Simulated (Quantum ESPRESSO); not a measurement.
**NaBi (P4/mmm): zone-centre phonons**

Which modes does NaBi (P4/mmm) have at the zone centre?

Main program and level: Quantum ESPRESSO 7.5; DFT LDA, scalar-relativistic, plane waves, PseudoDojo norm-conserving pseudopotentials.

This is a report of a sequence of runs, with most program output left out.

### Step 1. Starting point

Symmetry: P4/mmm, No. 123, tetragonal system. The conventional cell has a = 3.405 Å, b = 3.405 Å, c = 4.867 Å, α = 90.00°, β = 90.00°, γ = 90.00°. Nearest to Na lie 4 Na at 3.41 Å and 8 Bi at 3.42 Å. Bi has 4 Bi at 3.41 Å and 8 Na at 3.42 Å nearest. Farther neighbours are not listed.

As a file:

```cif
data_structure
_symmetry_space_group_name_H-M 'P4/mmm'
_symmetry_Int_Tables_number 123
_cell_length_a 3.4052
_cell_length_b 3.4052
_cell_length_c 4.8671
_cell_angle_alpha 90.000
_cell_angle_beta 90.000
_cell_angle_gamma 90.000
_cell_volume 56.44
loop_
_atom_site_label
_atom_site_type_symbol
_atom_site_symmetry_multiplicity
_atom_site_Wyckoff_symbol
_atom_site_fract_x
_atom_site_fract_y
_atom_site_fract_z
_atom_site_occupancy
Na1 Na 1 d 0.50000 0.50000 0.50000 1
Bi1 Bi 1 a 0.00000 0.00000 0.00000 1
```

### Step 2. A probe with smearing

Before anything dear is run, a loose run with smearing shows whether this is a metal and how far the cell is from rest.

Input file probe.in:

```
 &control
    calculation='scf',
    prefix='x',
    outdir='./tmp',
    pseudo_dir='./pseudo',
    tprnfor=.true.,
    tstress=.true.,
    verbosity='high',
 /
 &system
    ibrav=6,
    celldm(1)=6.43490224,
    celldm(3)=1.42932381,
    nat=2,
    ntyp=2,
    ecutwfc=88.0,
    occupations='smearing',
    smearing='gaussian',
    degauss=0.01,
 /
 &electrons
    conv_thr=1.0d-07,
    mixing_beta=0.7,
    electron_maxstep=100,
 /
ATOMIC_SPECIES
 Na     22.9898  Na.upf
 Bi    208.9804  Bi.upf
ATOMIC_POSITIONS crystal
 Na     0.500000000   0.500000000   0.500000000
 Bi     0.000000000   0.000000000   0.000000000
K_POINTS automatic
 6 6 4 0 0 0
```

Run with:

```sh
$ OMP_NUM_THREADS=1 mpirun -n 4 pw.x -nk 4 -in probe.in > probe.out
```

Wall time 7.5 s (4 MPI ranks of Intel Xeon at 2.70GHz, shared host); 27 s of CPU time.

Read from the output:

* volume per atom: 28.22 Å³
* pressure: -1.904 GPa
* gap on the k-mesh: 0 eV

No gap opens on this mesh, so smearing is kept; the start stands at -1.9 GPa.

### Step 3. Relaxing the cell and atoms

The relaxation runs at a cutoff a fifth above that of the response, since stress converges more slowly with the basis than frequencies do. Forces and stress are brought to rest with tight thresholds.

Input file relax.in:

```
 &control
    calculation='vc-relax',
    prefix='x',
    outdir='./tmp',
    pseudo_dir='./pseudo',
    tprnfor=.true.,
    tstress=.true.,
    forc_conv_thr=2.0d-05,
    etot_conv_thr=1.0d-07,
    nstep=40,
 /
 &system
    ibrav=6,
    celldm(1)=6.43490224,
    celldm(3)=1.42932381,
    nat=2,
    ntyp=2,
    ecutwfc=106,
    occupations='smearing',
    smearing='mv',
    degauss=0.02,
 /
 &electrons
    conv_thr=1.0d-11,
    mixing_beta=0.7,
    electron_maxstep=100,
 /
 &ions
 /
 &cell
    press_conv_thr=0.2,
 /
ATOMIC_SPECIES
 Na     22.9898  Na.upf
 Bi    208.9804  Bi.upf
ATOMIC_POSITIONS crystal
 Na     0.500000000   0.500000000   0.500000000
 Bi     0.000000000   0.000000000   0.000000000
K_POINTS automatic
 12 12 8 0 0 0
```

Run with:

```sh
$ OMP_NUM_THREADS=1 mpirun -n 4 pw.x -nk 4 -in relax.in > relax.out
```

Wall time 6.5 min (4 MPI ranks); 26 min of CPU time.

The steps of the relaxation:

```csv
step,energy less that of the first step (eV),largest force (eV/Å),pressure (GPa),volume (Å³)
1,0.0000,0.0000,-2.00,56.44
2,-0.0068,0.0000,-1.70,55.86
3,-0.0149,0.0000,-1.24,55.01
4,-0.0219,0.0000,-0.46,53.75
5,-0.0228,0.0000,0.03,53.04
6,-0.0228,0.0000,0.00,53.08
7,-0.0228,0.0000,0.00,53.08
8,-0.0228,0.0000,0.00,53.08
9,-0.0229,0.0000,0.00,53.08
10,-0.0229,0.0000,0.00,53.08
11,-0.0228,0.0000,0.00,53.08
```

```csv
"conventional cell, symmetrised",before,after,change
a (Å),3.405,3.328,-2.3 %
b (Å),3.405,3.328,-2.3 %
c (Å),4.867,4.792,-1.5 %
volume (Å³/atom),28.22,26.54,-6.0 %
```

The relaxed structure:

```
CELL_PARAMETERS angstrom
3.32812 0.00000 0.00000
0.00000 3.32812 0.00000
0.00000 0.00000 4.79194
ATOMIC_POSITIONS crystal
Na 0.50000 0.50000 0.50000
Bi 0.00000 0.00000 0.00000
```

The last row of the table of steps is pw.x's closing run on a basis chosen anew for the final cell, so its energy can jump.

Read from the output:

```
volume per atom : 26.54 Å³
pressure        : -0.002333 GPa
```

The volume changes by -6.0 % from the cell with which this run began.

### Step 4. Self-consistent run for the response

The response is built on this ground state, so it is converged far tighter than an energy would need. Smearing stays on, as the first look found no gap above 0.3 eV.

Input file scf.in:

```
 &control
    calculation='scf',
    prefix='x',
    outdir='./tmp',
    pseudo_dir='./pseudo',
    tprnfor=.true.,
    tstress=.true.,
 /
 &system
    ibrav=6,
    celldm(1)=6.28923189,
    celldm(3)=1.43983409,
    nat=2,
    ntyp=2,
    ecutwfc=88.0,
    occupations='smearing',
    smearing='mv',
    degauss=0.02,
 /
 &electrons
    conv_thr=1.0d-12,
    mixing_beta=0.7,
    electron_maxstep=100,
 /
ATOMIC_SPECIES
 Na     22.9898  Na.upf
 Bi    208.9804  Bi.upf
ATOMIC_POSITIONS crystal
 Na     0.500000000   0.500000000   0.500000000
 Bi     0.000000000   0.000000000   0.000000000
K_POINTS automatic
 12 12 8 0 0 0
```

Run with:

```sh
$ OMP_NUM_THREADS=1 mpirun -n 4 pw.x -nk 4 -in scf.in > scf.out
```

It took 31 s on 4 MPI ranks; 2.1 min of CPU time.

This step gave:

- pressure: -0.003333 GPa

The cell stands at -0.0033 GPa, close enough for phonons.

### Step 5. Linear response at Γ

At q = 0 one unit cell holds all displacements; symmetry groups them into irreducible representations that are solved one by one. With smeared occupations no response to a homogeneous field can be asked.

Input file ph.in:

```
phonons
 &inputph
    prefix='x',
    outdir='./tmp',
    fildyn='g.dyn',
    tr2_ph=1.0d-18,
    alpha_mix(1)=0.4,
    nmix_ph=8,
 /
0.000000000000 0.000000000000 0.000000000000
```

Run with:

```sh
$ OMP_NUM_THREADS=1 mpirun -n 4 ph.x -nk 4 -in ph.in > ph.out
```

The job ended after 9.9 min (4 MPI ranks; 39 min of CPU time).

Read from the output:

```yaml
largest_acoustic_frequency_at_the_zone_centre_before_the_sum_rule: 5.64 cm⁻¹
highest_optical_zone_centre_mode_no_lo_to_term: 167.1 cm⁻¹
lowest_optical_zone_centre_mode: 104.8 cm⁻¹
```

The acoustic modes at Γ come out as far as 5.6 cm⁻¹ from zero, where they should vanish, a small numerical error.

### Step 6. Zone-centre analysis

A rigid shift of the crystal must cost nothing, but grids and finite bases break this; the acoustic sum rule is imposed before the matrix is diagonalised again.

Input file dynmat.in:

```
 &input
    fildyn='g.dyn',
    asr='crystal',
    fileig='dynmat.eig',
 /
```

Run with:

```sh
$ dynmat.x -in dynmat.in > dynmat.out
```

The job ended after 0.72 s (1 thread).

This step gave:

| Item | Value |
| --- | --- |
| highest optical zone-centre mode (no LO-TO term) | 166.7 cm⁻¹ |
| lowest optical zone-centre mode | 103.8 cm⁻¹ |

Unit eigenvectors of the mass-weighted matrix after the sum rule; no LO-TO term. Modes at Γ, with each element's share of the kinetic energy:

```csv
mode,frequency (cm⁻¹),symmetry,Na %,Bi %
1,0.0,acoustic,10,90
2,0.0,acoustic,10,90
3,0.0,acoustic,10,90
4,103.8,Eu,90,10
5,103.8,Eu,90,10
6,166.7,A2u,90,10
```

Displacements in mode 5 (103.8 cm⁻¹), the largest set to 1:
```
Na1  1.00  0.00  0.00
Bi2 -0.11  0.00  0.00
```

Displacements in mode 6 (166.7 cm⁻¹), the largest set to 1:
```
Na1  0.00  0.00  1.00
Bi2  0.00  0.00 -0.11
```

The rule also moves an optical mode by 1.0 cm⁻¹.

### Step 7. Summary of results

| Item | Value |
| --- | --- |
| space group after relaxation | P4/mmm |
| volume per atom | 26.5 Å³ |
| highest optical zone-centre mode (no LO-TO term) | 166.7 cm⁻¹ |
| lowest optical zone-centre mode | 103.8 cm⁻¹ |
| imaginary optical modes at the zone centre (no q mesh in this session) | none |

**Reading.** At the LDA level the optical modes of NaBi (P4/mmm) at the zone centre run from 104 to 167 cm⁻¹. Left out of this account: PBE with PseudoDojo NC, since it is gradient-corrected and no frozen-mode check or second program bears its response out; PBEsol with PseudoDojo NC, since it is gradient-corrected and no frozen-mode check or second program bears its response out. What is said of the levels holds for those shown. These are harmonic frequencies at zero temperature: anharmonic shifts and linewidths and thermal expansion are left out. Spin-orbit coupling is left out, which can matter for the heavy elements here. In a metal the frequencies hang on the k mesh and the smearing, most of all near Kohn anomalies. The structure comes from a database and need not be the phase that is stable at ambient conditions.

[Host names and launcher messages were left out of these logs when they were recorded.]

[Logs are printed without paths, hosts, clocks, repeated set-up lines and the standing remarks that a program may print on its own settings, such as how far it seeks lower states.]

[Hosts, paths, dates, database ids (printed as entryN), source tags and the programs' standing remarks are cut or masked in the printed files.]
